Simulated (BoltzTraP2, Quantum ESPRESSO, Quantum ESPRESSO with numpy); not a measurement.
# AlP: polar coupling, polarons and model mobilities, part 2 of 2

Wanted: Fröhlich constants, polaron energies and a first estimate of mobilities in AlP.

Quantum ESPRESSO 7.5; DFT PBEsol, scalar-relativistic, plane waves, PseudoDojo norm-conserving pseudopotentials.

So far, mean eps_0 (ions relaxed, fixed cell): step 6 (dynmat.x) 10.7.

The database entry behind the starting cell differs from later determinations by our own check (0.1 to 0.3 % short, probably kX units), so it need not match the best structure at ambient conditions.

**8. Models fed with these numbers**

The masses and dielectric data now enter closed formulas: Feynman's polaron for polar coupling, and, with the potentials and the stiffness, relaxation times for acoustic, polar and impurity scattering.

This step: DFT PBEsol, scalar-relativistic, plane waves, PseudoDojo norm-conserving pseudopotentials (Quantum ESPRESSO with numpy post-processing).

Numbers from this step:

```
electron hydrogenic level          : 37.7 meV, effective-mass donor or acceptor, conductivity mass and static constant
electron bohr radius               : 17.9 Å
hole hydrogenic level              : 63.4 meV, effective-mass donor or acceptor, conductivity mass and static constant
hole bohr radius                   : 10.7 Å
Fröhlich estimate of the gap shift : -35.5 meV, zero-point, weak-coupling estimate
Wannier exciton binding            : 37, 23.7 meV, with eps_inf and with eps_static
```

Parabolic valleys; elastic rates added, polar scattering with in-scattering (Rode's ladder). Electrons at 300 K, model:

| n = N_ionised (cm^-3) | mobility (cm²/Vs) | \|S\| (uV/K) | conductivity (S/cm) | power factor (uW/cm K²) |
| --- | --- | --- | --- | --- |
| 1.00e15 | 1030 | 998 | 0.165 | 0.164 |
| 1.00e16 | 961 | 803 | 1.54 | 0.993 |
| 1.00e17 | 720 | 617 | 11.5 | 4.39 |
| 1.00e18 | 383 | 442 | 61.4 | 12 |
| 1.00e19 | 221 | 260 | 354 | 23.9 |
| 1.00e20 | 148 | 102 | 2370 | 24.5 |

Parabolic valleys; elastic rates added, polar scattering with in-scattering (Rode's ladder). Holes at 300 K, model:

| n = N_ionised (cm^-3) | mobility (cm²/Vs) | \|S\| (uV/K) | conductivity (S/cm) | power factor (uW/cm K²) |
| --- | --- | --- | --- | --- |
| 1.00e15 | 170 | 1146 | 0.0272 | 0.0357 |
| 1.00e16 | 167 | 949 | 0.267 | 0.24 |
| 1.00e17 | 152 | 757 | 2.44 | 1.4 |
| 1.00e18 | 114 | 575 | 18.2 | 6.02 |
| 1.00e19 | 71.2 | 396 | 114 | 17.9 |
| 1.00e20 | 56.5 | 200 | 905 | 36.3 |

Isotropic Froehlich model, one effective LO mode; binding, v, w, mass and radius near 0 K, while the mobility takes v and w at 300 K. Polarons, by row:

| carrier | Froehlich alpha | alpha hw (meV) | Feynman binding energy (meV) | v | w | model mass v²/w² (band masses) | radius (Å) | Hellwarth mobility at 300 K (cm²/Vs) |
| --- | --- | --- | --- | --- | --- | --- | --- | --- |
| electron | 0.209 | 12.8 | 12.9 | 2.97 | 2.92 | 1.03 | 74.5 | 668 |
| hole | 0.37 | 22.7 | 22.9 | 2.99 | 2.9 | 1.06 | 31.4 | 217 |

300 K, model. The mobility by carriers; values in cm²/Vs:

| carriers (cm^-3) | electron, mobility | hole, mobility |
| --- | --- | --- |
| 1.0e15 | 1030 | 170 |
| 1.0e16 | 961 | 167 |
| 1.0e17 | 720 | 152 |
| 1.0e18 | 383 | 114 |
| 1.0e19 | 221 | 71.2 |
| 1.0e20 | 148 | 56.5 |

Models at n = N_ionised = 1e16 cm^-3; no intervalley or optical deformation scattering. The electron mobility by temperature; values in cm²/Vs:

| temperature (K) | Hellwarth polaron | acoustic | polar optical | impurity | total |
| --- | --- | --- | --- | --- | --- |
| 100 | 32200 | 27600 | 2.0e5 | 13400 | 6560 |
| 150 | 4320 | 15000 | 18800 | 21300 | 4490 |
| 200 | 1660 | 9770 | 5300 | 29900 | 2510 |
| 300 | 668 | 5320 | 1350 | 49000 | 961 |
| 400 | 428 | 3450 | 660 | 70000 | 524 |
| 500 | 326 | 2470 | 429 | 92700 | 355 |
| 700 | 235 | 1490 | 269 | 1.4e5 | 223 |

Models at n = N_ionised = 1e16 cm^-3; no intervalley or optical deformation scattering. Hole mobility against temperature; values in cm²/Vs:

| temperature (K) | Hellwarth polaron | acoustic | polar optical | impurity | total |
| --- | --- | --- | --- | --- | --- |
| 100 | 10500 | 1540 | 68700 | 11600 | 1080 |
| 150 | 1400 | 839 | 6300 | 18900 | 619 |
| 200 | 540 | 545 | 1780 | 26900 | 368 |
| 300 | 217 | 297 | 455 | 44800 | 167 |
| 400 | 139 | 193 | 221 | 64600 | 98.7 |
| 500 | 106 | 138 | 144 | 86100 | 68.6 |
| 700 | 76.8 | 83.2 | 90.4 | 1.3e5 | 42.2 |

Formulas: α = (e²/4πε₀ħ)(1/ε∞ − 1/ε₀)√(m/2ħω) with the density-of-states mass of one valley; Feynman's variational v and w at temperature (Ōsaka), with Hellwarth's mobility on the conductivity mass; acoustic rate ∝ D² kT g(E)/C; Brooks–Herring impurities; elastic rates added at each energy, and the polar term solved with its in-scattering on Rode's ladder of energies E ± ħω; hydrogenic level 13.6 eV · m/ε₀² on the conductivity mass. The relaxation-time rows were computed again from the same inputs, since a first pass had left out the in-scattering and read low.

The models took:

| Item | Value |
| --- | --- |
| masses from | DFT PBEsol, scalar-relativistic, plane waves, PseudoDojo norm-conserving pseudopotentials  |
| coupling from | DFT PBEsol, scalar-relativistic, plane waves, PseudoDojo norm-conserving pseudopotentials  |
| ε∞ | 8.53  |
| ε static | 10.66  |
| LO energy | 61.2 meV, effective (Hellwarth-Biaggio B) |
| longitudinal modulus | 155 GPa |
| potential reference | electrostatic potential at the nuclei  |
| electron DOS mass | 0.356 m_e, one valley and band |
| electron conductivity mass | 0.315 m_e |
| electron valleys or bands | 3  |
| electron deformation potential | 5.16 eV (0.5 at least) |
| hole DOS mass | 1.12 m_e, one valley and band |
| hole conductivity mass | 0.53 m_e |
| hole valleys or bands | 3  |
| hole deformation potential | 7.13 eV (0.5 at least) |

**9. What came out**

```json
{"electron polaron": "α = 0.209, binding 12.9 meV, Hellwarth mobility (polar modes) 668 cm²/Vs at 300 K", "hole polaron": "α = 0.37, binding 22.9 meV, Hellwarth mobility (polar modes) 217 cm²/Vs at 300 K", "electron mobility, model, 300 K, 1e17 cm⁻³": "720 cm²/Vs", "hole mobility, model, 300 K, 1e17 cm⁻³": "152 cm²/Vs", "electron hydrogenic level": "37.7 meV, effective-mass donor or acceptor, conductivity mass and static constant", "electron bohr radius": "17.9 Å", "hole hydrogenic level": "63.4 meV, effective-mass donor or acceptor, conductivity mass and static constant", "hole bohr radius": "10.7 Å", "Fröhlich estimate of the gap shift": "-35.5 meV, zero-point, weak-coupling estimate", "Wannier exciton binding": "37, 23.7 meV, with eps_inf and with eps_static"}
```

In words: The relaxation-time mobilities include in-scattering, computed again from the inputs after a first pass without it. Both carriers couple weakly to the polar modes (α under 1), and a band picture holds. The continuum model cannot tell whether a carrier traps itself on a few atoms, as holes do in many halides and oxides. Two models stand side by side: the polaron model dresses the carrier and counts polar modes alone, while the relaxation-time model keeps the bare mass and adds acoustic and impurity scattering, so their mobilities need not agree. Hellwarth's formula also reads low where kT is well under the phonon energy, by about 3kT/2ħω. For electrons at 300 K and 1e16 cm⁻³ the polar optical scattering limits the model's mobility. For holes at 300 K and 1e16 cm⁻³ the acoustic scattering limits the model's mobility. These are closed-form models on parabolic, isotropic bands, good for trends. They leave out intervalley, optical deformation and piezoelectric scattering, so where polar coupling is weak the mobilities can be several times too high, for holes up to ten times. Semilocal functionals usually give gaps that are too small, and light masses that are too light along with them. Without spin–orbit coupling the valence top is threefold; the coupling would split off one band and change the heavy-hole masses.

Wall times in the study that this comes from, which may hold more runs than are used here (PBEsol, AlP, 2 atoms, cutoff 44 Ry), on shared hosts:

| program | run | k-mesh | hardware | runs | wall time |
| --- | --- | --- | --- | --- | --- |
| Quantum ESPRESSO's pw.x | SCF | 8×8×8 | 8 MPI ranks of Arm Neoverse V2 | 1 | 1.4 s |
| Quantum ESPRESSO's pw.x | bands at fixed density | – | 8 MPI ranks of Arm Neoverse V2 | 1 | 2.9 s |
| Quantum ESPRESSO's ph.x | phonons by linear response | 8×8×8 | 8 MPI ranks of Arm Neoverse V2 | 1 | 6.4 s |
| Quantum ESPRESSO's dynmat.x | zone-centre modes, IR and Raman | 8×8×8 | 1 thread of Arm Neoverse V2 | 2 | 0.45 s each |

Each time is that of one step. Some steps read the files of earlier runs, which need not all be listed here.

[Launcher and loader lines and one remark on files are left out of these logs.]

[Logs are printed without paths, hosts, clocks, repeated set-up lines and the standing remarks that a program may print on its own settings, such as how far it seeks lower states.]

[Hosts, paths, dates, database ids (printed as entryN), source tags and the programs' standing remarks are cut or masked in the printed files.]
